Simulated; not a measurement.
# La2O3 (P-3m1) under biaxial strain in the (0001) plane, that of a and b, part 2 of 2

Aim: how do the optical modes of La2O3 (P-3m1) shift and split under this strain?

DFT LDA, scalar-relativistic, plane waves, PAW; PAW set soft_1.

So far, mean high-frequency dielectric constant: step 4 (modes at rest) 4.90; step 6 (strain 4 %) 4.99.

### Step 8. Modes of this member: biaxial strain of -4 % in the (0001) plane, that of a and b

The zone-centre modes follow for biaxial strain of -4 % in the (0001) plane, that of a and b, with the response to a field.

input.yaml reads:

```yaml
crystal:
  lattice:
    - [3.7277822856, 0.0, 0.0]
    - [-1.8638911428, 3.2283541591, 0.0]
    - [0.0, 0.0, 6.2673339292]
  atoms:
    - { symbol: O, position: [0.6666666667, 0.3333333333, 0.3616195575] }
    - { symbol: O, position: [0.3333333333, 0.6666666667, 0.6383804425] }
    - { symbol: O, position: [0.0, 0.0, 0.0] }
    - { symbol: La, position: [0.6666666667, 0.3333333333, 0.7545451126] }
    - { symbol: La, position: [0.3333333333, 0.6666666667, 0.2454548874] }
kpoints:
  mp_grid: { grid: [9, 9, 4] }
hamiltonian:
  xc: lda
  pseudopotentials: { kind: paw, paw: { folder: soft_1 }, xc_functional: pbe }
scf:
  occupations: { method: fixed }
output:
  eigenvalues: true
phonons:
  method: dfpt
  dielectric: true
  rigid_motions: translations
```

Command:

```
$ dft run input.yaml --threads 8 --pin off --max-ram 16384MiB --backend cpu --events-out ev --progress --plain --runs-dir out
```

The job ended after 65 s (8 threads of Arm Neoverse N1, shared host; peak memory 1.2 GiB).

Numbers from this step:

```yaml
sum_rule_residual_before_enforcement: 1.77e-4 eV/Å²
miss_of_the_charge_sum_rule: 2.25e-6 e
highest_optical_mode_at_the_zone_centre_no_lo_to_term: 457.5 cm⁻¹
lowest_optical_zone_centre_mode: 106.2 cm⁻¹
mean_high_frequency_dielectric_constant: 4.883
largest_born_charge_third_of_the_trace: 4.132 e
mean_static_dielectric_constant: 21.30
top_of_the_zone_centre_spectrum_with_the_field: 602.1 cm⁻¹
```

Without the LO-TO term. Patterns of degenerate modes are one choice out of their space. Modes at Γ, with each element's share of the kinetic energy:

| mode | frequency (cm⁻¹) | symmetry | O % | La % |
| --- | --- | --- | --- | --- |
| 1 | 0.0 | acoustic | 15 | 85 |
| 2 | 0.0 | acoustic | 15 | 85 |
| 3 | 0.0 | acoustic | 15 | 85 |
| 4 | 106.2 | Eg | 4 | 96 |
| 5 | 106.2 | Eg | 4 | 96 |
| 6 | 191.2 | A1g | 6 | 94 |
| 7 | 217.2 | Eu | 92 | 8 |
| 8 | 217.2 | Eu | 92 | 8 |
| 9 | 220.4 | A2u | 86 | 14 |
| 10 | 405.5 | Eu | 93 | 7 |
| 11 | 405.5 | Eu | 93 | 7 |
| 12 | 423.6 | A1g | 94 | 6 |
| 13 | 450.3 | Eg | 96 | 4 |
| 14 | 450.3 | Eg | 96 | 4 |
| 15 | 457.5 | A2u | 99 | 1 |

Transverse modes. Infrared lines, with heights relative to the strongest:

| position (cm⁻¹) | label | relative intensity |
| --- | --- | --- |
| 106 | Eg | 0.0 |
| 191 | A1g | 0.0 |
| 217 | Eu | 87 |
| 220 | A2u | 68 |
| 406 | Eu | 100 |
| 424 | A1g | 0.0 |
| 450 | Eg | 0.0 |
| 458 | A2u | 3.3 |

Without the LO-TO term the lowest optical mode is real, 106 cm⁻¹, and the highest lies at 457.5 cm⁻¹.

### Step 9. The series together

The members are set side by side, also those not shown above.

Stress is positive in compression; energies are extrapolated to zero smearing, and E0 is that at rest; the axis is the normal of the plane; the edges not held and the atoms are relaxed in each cell. State of the crystal along the series:

| strain (%) | in-plane stress (GPa) | free strain along c (%) | E - E0 (meV/atom) | gap on mesh (eV) | ε∞ along the axis | ε∞ across the axis, mean | ε0 along the axis | ε0 across the axis, mean | largest Born charge in size, a third of the trace (e) | top mode with the field, highest of q along x, y and z (cm⁻¹) |
| --- | --- | --- | --- | --- | --- | --- | --- | --- | --- | --- |
| -4 | 11.47 | 5.321 | 42.78 | 3.491 | 4.735 | 4.957 | 22.82 | 20.54 | 4.132 | 602.1 |
| -3 | 8.303 | 4.01 | 23.4 | 3.595 | 4.763 | 4.94 | 23.42 | 21.09 | 4.123 | 592.8 |
| -2 | 5.335 | 2.682 | 10.12 | 3.694 | 4.798 | 4.928 | 23.97 | 21.83 | 4.116 | 583.1 |
| -1 | 2.558 | 1.353 | 2.481 | 3.788 | 4.835 | 4.921 | 24.48 | 22.79 | 4.111 | 573.2 |
| 0 | 5.02e-4 | 0 | 0 | 3.761 | 4.876 | 4.919 | 24.93 | 24 | 4.108 | 563.1 |
| 1 | -2.347 | -1.372 | 2.318 | 3.66 | 4.919 | 4.922 | 25.33 | 25.54 | 4.107 | 552.9 |
| 2 | -4.475 | -2.769 | 8.905 | 3.564 | 4.963 | 4.93 | 25.71 | 27.48 | 4.108 | 542.7 |
| 3 | -6.395 | -4.186 | 19.4 | 3.471 | 5.006 | 4.944 | 26.09 | 30.02 | 4.112 | 532.7 |
| 4 | -8.124 | -5.604 | 33.25 | 3.379 | 5.047 | 4.964 | 26.46 | 33.38 | 4.117 | 533.7 |

Without the LO-TO term; optical modes are counted from below at rest and tracked from member to member by their patterns, and modes that stay within 0.3 cm⁻¹ of each other stand once; labels, where given, are those at rest; the edges not held and the atoms are relaxed in each cell. Optical modes along the series:

| strain (%) | optical mode 1 Eg (cm⁻¹) | optical mode 2 A1g (cm⁻¹) | optical mode 3 Eu (cm⁻¹) | optical mode 4 A2u (cm⁻¹) | optical mode 5 Eu (cm⁻¹) | optical mode 6 A1g (cm⁻¹) | optical mode 7 Eg (cm⁻¹) | optical mode 8 A2u (cm⁻¹) |
| --- | --- | --- | --- | --- | --- | --- | --- | --- |
| -4 | 106.2 | 191.2 | 217.2 | 220.4 | 405.5 | 423.6 | 450.3 | 457.5 |
| -3 | 106.8 | 193.5 | 215.2 | 216.2 | 398.1 | 416.1 | 440.3 | 455 |
| -2 | 107.3 | 195.7 | 212.3 | 212.7 | 390.5 | 409.2 | 429.9 | 452.5 |
| -1 | 107.7 | 197.7 | 208.5 | 209.6 | 382.8 | 402.8 | 418.9 | 450 |
| 0 | 107.9 | 199.7 | 203.8 | 207.2 | 375.3 | 396.9 | 407.8 | 447.4 |
| 1 | 108 | 201.6 | 198.1 | 205.2 | 368.1 | 391.4 | 396.6 | 444.6 |
| 2 | 107.9 | 203.3 | 191.3 | 203.6 | 361.4 | 386.2 | 385.3 | 441.4 |
| 3 | 107.6 | 204.9 | 183.3 | 202.2 | 355.2 | 381.1 | 374.1 | 437.8 |
| 4 | 107.1 | 206.3 | 173.7 | 200.8 | 349.5 | 376.3 | 362.9 | 433.6 |

Value and slope at zero strain of a cubic (a lower polynomial where under five rows exist) through the rows within 2 % of rest. Slopes at rest:

| mode | frequency (cm⁻¹) | shift per percent of strain (cm⁻¹) | shift per GPa of compressive stress (cm⁻¹) |
| --- | --- | --- | --- |
| optical mode 1 Eg | 107.9 | 0.15 | -0.06 |
| optical mode 2 A1g | 199.7 | 1.95 | -0.79 |
| optical mode 3 Eu | 203.8 | -5.16 | 2.1 |
| optical mode 4 A2u | 207.2 | -2.17 | 0.89 |
| optical mode 5 Eu | 375.3 | -7.38 | 3.01 |
| optical mode 6 A1g | 396.9 | -5.66 | 2.31 |
| optical mode 7 Eg | 407.8 | -11.21 | 4.57 |
| optical mode 8 A2u | 447.4 | -2.67 | 1.09 |

### Step 10. Results

```json
{
 "members": "9",
 "highest optical mode at the zone centre (no LO-TO term), at rest": "447.4 cm⁻¹",
 "biaxial modulus in the (0001) plane, that of a and b": "245 GPa",
 "optical mode 5 Eu, shift per percent": "-7.38 cm⁻¹",
 "optical mode 6 A1g, shift per percent": "-5.66 cm⁻¹",
 "optical mode 7 Eg, shift per percent": "-11.21 cm⁻¹",
 "optical mode 8 A2u, shift per percent": "-2.67 cm⁻¹"
}
```

**Reading.** The stress changes by 2.45 GPa for each percent, a biaxial modulus of 245 GPa in the (0001) plane, that of a and b. For each percent the free edge responds with -1.36 %. Within 2 % of rest optical mode 1 Eg and optical mode 4 A2u bend away from a straight line, so a single slope holds only near rest. The fastest shift in the table of slopes is -11.2 cm⁻¹ for each percent (optical mode 7 Eg), or 4.6 cm⁻¹ for each GPa of compressive stress. For small strain, the measured shift of a line that Raman or infrared light can see, divided by its slope, estimates the stress, if the state of stress is of this kind. For infrared-active modes these slopes hold for the transverse lines; longitudinal ones carry the field and shift otherwise. These are harmonic frequencies at zero temperature: anharmonic shifts, linewidths and thermal expansion are left out. Spin-orbit coupling is left out, which can matter for the heavy elements here. The PAW files were made for PBE; the program adapts parts of them to the functional of the run, but their partial waves stay those of PBE, an approximation that was not tested in this session. Only the zone centre was solved, so an instability at another wavevector cannot show here.

[Logs are printed without paths, hosts, clocks, repeated set-up lines and the standing remarks that a program may print on its own settings, such as how far it seeks lower states.]

[Hosts, paths, dates, database ids (printed as entryN), source tags and the programs' standing remarks are cut or masked in the printed files.]
